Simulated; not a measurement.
# ZrO2 (P4_2/nmc): zone-centre modes under pressure, part 2 of 2

Aim: how do the optical modes of ZrO2 (P4_2/nmc) move with volume?

DFT PBE, scalar-relativistic, plane waves, PAW; PAW set soft_1.

So far, mean high-frequency dielectric constant: step 4 (zone-centre response at rest) 5.47; step 6 (volume ratio 1.06) 5.40.

## 7. Relaxation of a member: 0.9 times the volume at rest

The cell is set to 0.9 times the volume at rest, and shape and atoms relax at that volume.

File input.yaml:

```yaml
crystal:
  lattice:
    - [3.5182154128, 0.0, 0.0]
    - [0.0, 3.5182154128, 0.0]
    - [0.0, 0.0, 5.0371458645]
  atoms:
    - { symbol: O, position: [0.0, 0.5, 0.2119525735] }
    - { symbol: O, position: [0.0, 0.5, 0.7119525735] }
    - { symbol: O, position: [0.5, 0.0, 0.2880474265] }
    - { symbol: O, position: [0.5, 0.0, 0.7880474265] }
    - { symbol: Zr, position: [0.0, 0.0, 0.0] }
    - { symbol: Zr, position: [0.5, 0.5, 0.5] }
kpoints:
  mp_grid: { grid: [8, 8, 6] }
hamiltonian:
  xc: pbe
  pseudopotentials: { kind: paw, paw: { folder: soft_1 } }
scf:
  occupations: { method: fixed }
output:
  forces: true
  stress: true
  eigenvalues: true
relax:
  adjacent_minimum: "off"
  f_tol: 0.001
  max_steps: 60
  cell: { stress_tol: 0.01, fix: [volume] }
```

The run is started by

```console
dft run input.yaml --threads 4 --pin off --max-ram 16384MiB --backend cpu --events-out ev --progress --plain --runs-dir out
```

It took 15 s on 4 threads of Arm Neoverse V1, shared host; peak memory 0.42 GiB; 55 s of CPU time.

Relaxation path:

```
step  energy less that of the first step (eV)  largest force component (eV/Å)  pressure (GPa)  volume (Å³)
   1                                   0.0000                          0.0919           23.60        62.35
   2                                  -0.0017                          0.0753           23.37        62.35
   3                                  -0.0048                          0.0022           22.50        62.35
   4                                  -0.0049                          0.0006           22.43        62.35
   5                                  -0.0049                          0.0000           22.45        62.35
  6*                                  -0.0049                          0.0001           22.46        62.35
   7                                  -0.0049                          0.0000           22.45        62.35
  8*                                  -0.0049                          0.0000           22.45        62.35
```

Relaxation steps marked * repeat the geometry before them on a plane-wave basis chosen anew for their cell, so energy and pressure can jump there.

The run keeps the 16 symmetry operations that it works with, so distortions that break them were not tested.

```csv
"conventional cell, symmetrised",before,after,change
a (Å),3.518,3.522,+0.1 %
b (Å),3.518,3.522,+0.1 %
c (Å),5.037,5.025,-0.2 %
volume (Å³/atom),10.39,10.39,+0.0 %
```

The atoms that moved most (Å, as changes of fractional coordinates times the final cell):

| atom | dx | dy | dz | length |
| --- | --- | --- | --- | --- |
| O2 | 0.000 | 0.000 | 0.027 | 0.027 |
| O1 | 0.000 | 0.000 | 0.027 | 0.027 |
| O3 | 0.000 | 0.000 | -0.027 | 0.027 |
| O4 | 0.000 | 0.000 | -0.027 | 0.027 |

Final coordinates:

```xyz
6
Lattice="3.5224 0.0000 0.0000 0.0000 3.5224 0.0000 0.0000 0.0000 5.0252" Properties=species:S:1:pos:R:3 pbc="T T T"
O     0.0000    1.7612    1.0926
O     0.0000    1.7612    3.6052
O     1.7612    0.0000    1.4201
O     1.7612    0.0000    3.9327
Zr    0.0000    0.0000    0.0000
Zr    1.7612    1.7612    2.5126
```

This step gave:

* pressure: 22.45 GPa
* gap on the k-mesh: 4.017 eV
* volume per atom: 10.39 Å³

The largest force component left is 0.017 meV/Å, at a pressure of 22.45 GPa.

## 8. Zone-centre modes of the member: 0.9 times the volume at rest

The zone-centre modes follow for 0.9 times the volume at rest, with the response to a field.

input.yaml, the sections that differ from step 7:

```yaml
crystal:
  lattice:
    - [3.52238338, 0.0, 0.0]
    - [0.0, 3.52238338, 0.0]
    - [0.0, 0.0, 5.0252322053]
  atoms:
    - { symbol: O, position: [0.0, 0.5, 0.2174148986] }
    - { symbol: O, position: [0.0, 0.5, 0.7174148986] }
    - { symbol: O, position: [0.5, 0.0, 0.2825851014] }
    - { symbol: O, position: [0.5, 0.0, 0.7825851014] }
    - { symbol: Zr, position: [0.0, 0.0, 0.0] }
    - { symbol: Zr, position: [0.5, 0.5, 0.5] }
output:
  eigenvalues: true
phonons:
  method: dfpt
  dielectric: true
  rigid_motions: translations
# kpoints, hamiltonian, scf: as in step 7
# relax: removed
```

The job ended after 1.8 min (4 threads; peak memory 1.7 GiB).

Numbers from this step:

| Property | Result |
| --- | --- |
| sum-rule residual before enforcement | 1.01e-4 eV/Å² |
| miss of the charge sum rule | 0.002432 e |
| estimated error of the dielectric tensor | 0.01558 |
| estimated error of the Born charges | 0.01916 e |
| highest optical mode at the zone centre (no LO-TO term) | 711.2 cm⁻¹ |
| lowest optical zone-centre mode | 158.4 cm⁻¹ |
| mean high-frequency dielectric constant | 5.594 |
| largest Born charge (third of the trace) | 5.621 e |
| mean static dielectric constant | 29.29 |
| top of the zone-centre spectrum with the field | 740.3 cm⁻¹ |

Without the LO-TO term. Patterns of degenerate modes are one choice out of their space. The modes at Γ (shares of kinetic energy by element, %):

```
mode  frequency (cm⁻¹)  symmetry  O %  Zr %
   1               0.0  acoustic   26    74
   2               0.0  acoustic   26    74
   3               0.0  acoustic   26    74
   4             158.4        Eg    2    98
   5             158.4        Eg    2    98
   6             209.8        Eu   85    15
   7             209.8        Eu   85    15
   8             228.3       A1g  100     0
   9             350.3       A2u   74    26
  10             356.4       B1g    4    96
  11             448.6        Eu   89    11
  12             448.6        Eu   89    11
  13             520.5        Eg  100     0
  14             520.5        Eg  100     0
  15             629.2       B1g   96     4
  16             676.2        Eg   98     2
  17             676.2        Eg   98     2
  18             711.2       B2u  100     0
```

Displacements in mode 4 (158.4 cm⁻¹), the largest set to 1:
```
O1   0.00  0.29  0.00
O2   0.00 -0.04  0.00
O3   0.00 -0.29  0.00
O4   0.00  0.04  0.00
Zr5  0.00  1.00  0.00
Zr6  0.00 -1.00  0.00
```

Displacements in mode 11 (448.6 cm⁻¹), the largest set to 1:
```
O1  -0.01  1.00  0.00
O2   0.04 -0.14  0.00
O3  -0.01  1.00  0.00
O4   0.04 -0.14  0.00
Zr5 -0.01 -0.15  0.00
Zr6 -0.01 -0.15  0.00
```

Transverse modes. Lines of the infrared spectrum (strongest = 100):

```
position (cm⁻¹)  label  relative intensity
            158     Eg                 0.0
            210     Eu                  70
            228    A1g                 0.0
            350    A2u                  71
            356    B1g                 0.0
            449     Eu                 100
            520     Eg                 0.0
            629    B1g                 0.0
            676     Eg                 0.0
            711    B2u                 0.0
```

Without the LO-TO term the lowest optical mode is real, 158 cm⁻¹, and the highest lies at 711.2 cm⁻¹.

For the mean high-frequency dielectric constant, step 4 gave 5.47; this run, with volume ratio 0.9, gives 5.59 (+2 %).

## 9. The series together

The members are set side by side, also those not shown above.

Each row is one cell with its response, relaxed at fixed volume as far as symmetry leaves anything free; energies are extrapolated to zero smearing, and E0 is that at rest; the axis is the Cartesian z axis of the cell; shape and atoms are relaxed in each cell where symmetry leaves them free. State of the crystal along the series:

```
volume ratio  V (Å³/atom)  pressure (GPa)  E - E0 (meV/atom)  first cell vector (Å)  third cell vector (Å)  gap on mesh (eV)  ε∞ along the axis  ε∞ across the axis, mean  ε0 along the axis  ε0 across the axis, mean  largest Born charge in size, a third of the trace (e)  top mode with the field, highest of q along x, y and z (cm⁻¹)
         0.9        10.39           22.45              72.07                  3.522                  5.025             4.017              5.371                     5.705              20.84                     33.52                                                  5.621                                                          740.3
        0.92        10.62           16.72              43.92                  3.544                  5.074             4.043              5.285                      5.71              20.27                     39.56                                                   5.58                                                          736.3
        0.94        10.85           11.68              23.53                  3.565                  5.124             4.071              5.204                     5.715              19.75                     48.44                                                  5.544                                                          732.3
        0.96        11.08           7.244              9.983                  3.584                  5.176              4.08              5.127                     5.718              19.28                     62.26                                                  5.513                                                          728.4
        0.98        11.31           3.372               2.38                  3.603                  5.229             4.063              5.053                     5.721              18.84                     85.52                                                  5.486                                                          724.8
        0.99        11.43           1.628             0.5767                  3.612                  5.256             4.054              5.017                     5.721              18.64                     103.5                                                  5.474                                                          723.1
           1        11.55        0.005745                  0                  3.621                  5.284             4.046              4.982                     5.721              18.45                     128.5                                                  5.464                                                          721.5
        1.02        11.78          -2.896              2.131                  3.637                  5.341             4.033              4.913                      5.72              18.09                     215.6                                                  5.446                                                          718.6
        1.04        12.01          -5.377              8.144                  3.652                  5.401             4.025              4.846                     5.716              17.77                     388.9                                                  5.432                                                          716.2
        1.06        12.24          -7.472              17.45                  3.666                  5.463             4.022               4.78                     5.709              17.47                     539.3                                                  5.422                                                          714.4
```

Without the LO-TO term; each mode is tracked from rest by its pattern, and modes that stay within 0.3 cm⁻¹ of each other stand once; shape and atoms are relaxed in each cell where symmetry leaves them free. Optical modes along the series:

```csv
V (Å³/atom),mode 4 Eu (cm⁻¹),mode 6 Eg (cm⁻¹),mode 8 B1g (cm⁻¹),mode 9 A1g (cm⁻¹),mode 10 A2u (cm⁻¹),mode 11 Eg (cm⁻¹),mode 13 Eu (cm⁻¹),mode 15 B1g (cm⁻¹),mode 16 B2u (cm⁻¹),mode 17 Eg (cm⁻¹)
10.39,209.8,158.4,356.4,228.3,350.3,520.5,448.6,629.2,711.2,676.2
10.62,177.4,151.4,341.3,250.4,343.9,493,445.8,616,689.8,665.6
10.85,147.9,144.1,326.1,267.5,337.7,468.7,441.5,603.8,669.4,654.3
11.08,121,136.7,310.6,281.2,331.6,447.1,436.2,592.4,649.9,642.5
11.31,96.12,129.1,294.8,292.3,325.7,427.8,430.3,581.9,631.3,630.6
11.43,84.52,125.3,286.8,297.1,322.8,419,427.2,577,622.3,624.5
11.55,73.49,121.5,278.8,301.5,319.9,410.7,424.1,572.2,613.5,618.5
11.78,53.58,114.1,262.3,309.3,314.3,395.5,417.8,563.4,596.6,606.4
12.01,38.04,106.9,245.4,316,308.9,382,411.5,555.3,580.4,594.4
12.24,31.18,100.2,228.2,322,303.6,370.1,405.5,547.9,565,582.5
```

From cubic fits (parabolas where under five rows exist) of ln ω and P against ln V through the rows within about 4 % of rest: γ = −d ln ω / d ln V and dω/dP = γ ω / B. Slopes at rest:

```
       mode  fitted frequency at rest (cm⁻¹)  Grüneisen parameter γ  dω/dP (cm⁻¹/GPa)
  mode 4 Eu                             73.3                  14.67              6.88
  mode 6 Eg                            121.6                    3.1              2.41
 mode 8 B1g                            278.8                   2.92               5.2
 mode 9 A1g                            301.5                   -1.4             -2.69
mode 10 A2u                            319.9                   0.89              1.82
 mode 11 Eg                            410.7                   1.96              5.16
 mode 13 Eu                            424.1                   0.74              2.02
mode 15 B1g                            572.3                   0.81              2.96
mode 16 B2u                            613.5                   1.42              5.55
 mode 17 Eg                            618.5                   0.98              3.87
```

## 10. Summary of results

| Item | Value |
| --- | --- |
| members | 10 |
| highest optical mode at the zone centre (no LO-TO term), at rest | 618.5 cm⁻¹ |
| bulk modulus at rest | 156 GPa |
| mode 13 Eu, γ | 0.74 |
| mode 15 B1g, γ | 0.81 |
| mode 16 B2u, γ | 1.42 |
| mode 17 Eg, γ | 0.98 |

In words: The series spans -7.5 to 22.5 GPa, and the slope at rest gives a bulk modulus of 156 GPa. Among the modes in the table of slopes γ runs from -1.40 (mode 9 A1g) to 14.67 (mode 4 Eu). A negative γ means that the mode softens under pressure. ε∞ along z is 4.98 at rest, with d ln ε∞ / d ln V = -0.70. One k mesh and one cutoff serve the ground states and modes of all volumes; the field response picks its own mesh. These are harmonic frequencies at zero temperature: anharmonic shifts, linewidths and thermal expansion are left out. Only the zone centre was solved, so an instability at another wavevector cannot show here.

[Logs are printed without paths, hosts, clocks, repeated set-up lines and the standing remarks that a program may print on its own settings, such as how far it seeks lower states.]

[Hosts, paths, dates, database ids (printed as entryN), source tags and the programs' standing remarks are cut or masked in the printed files.]
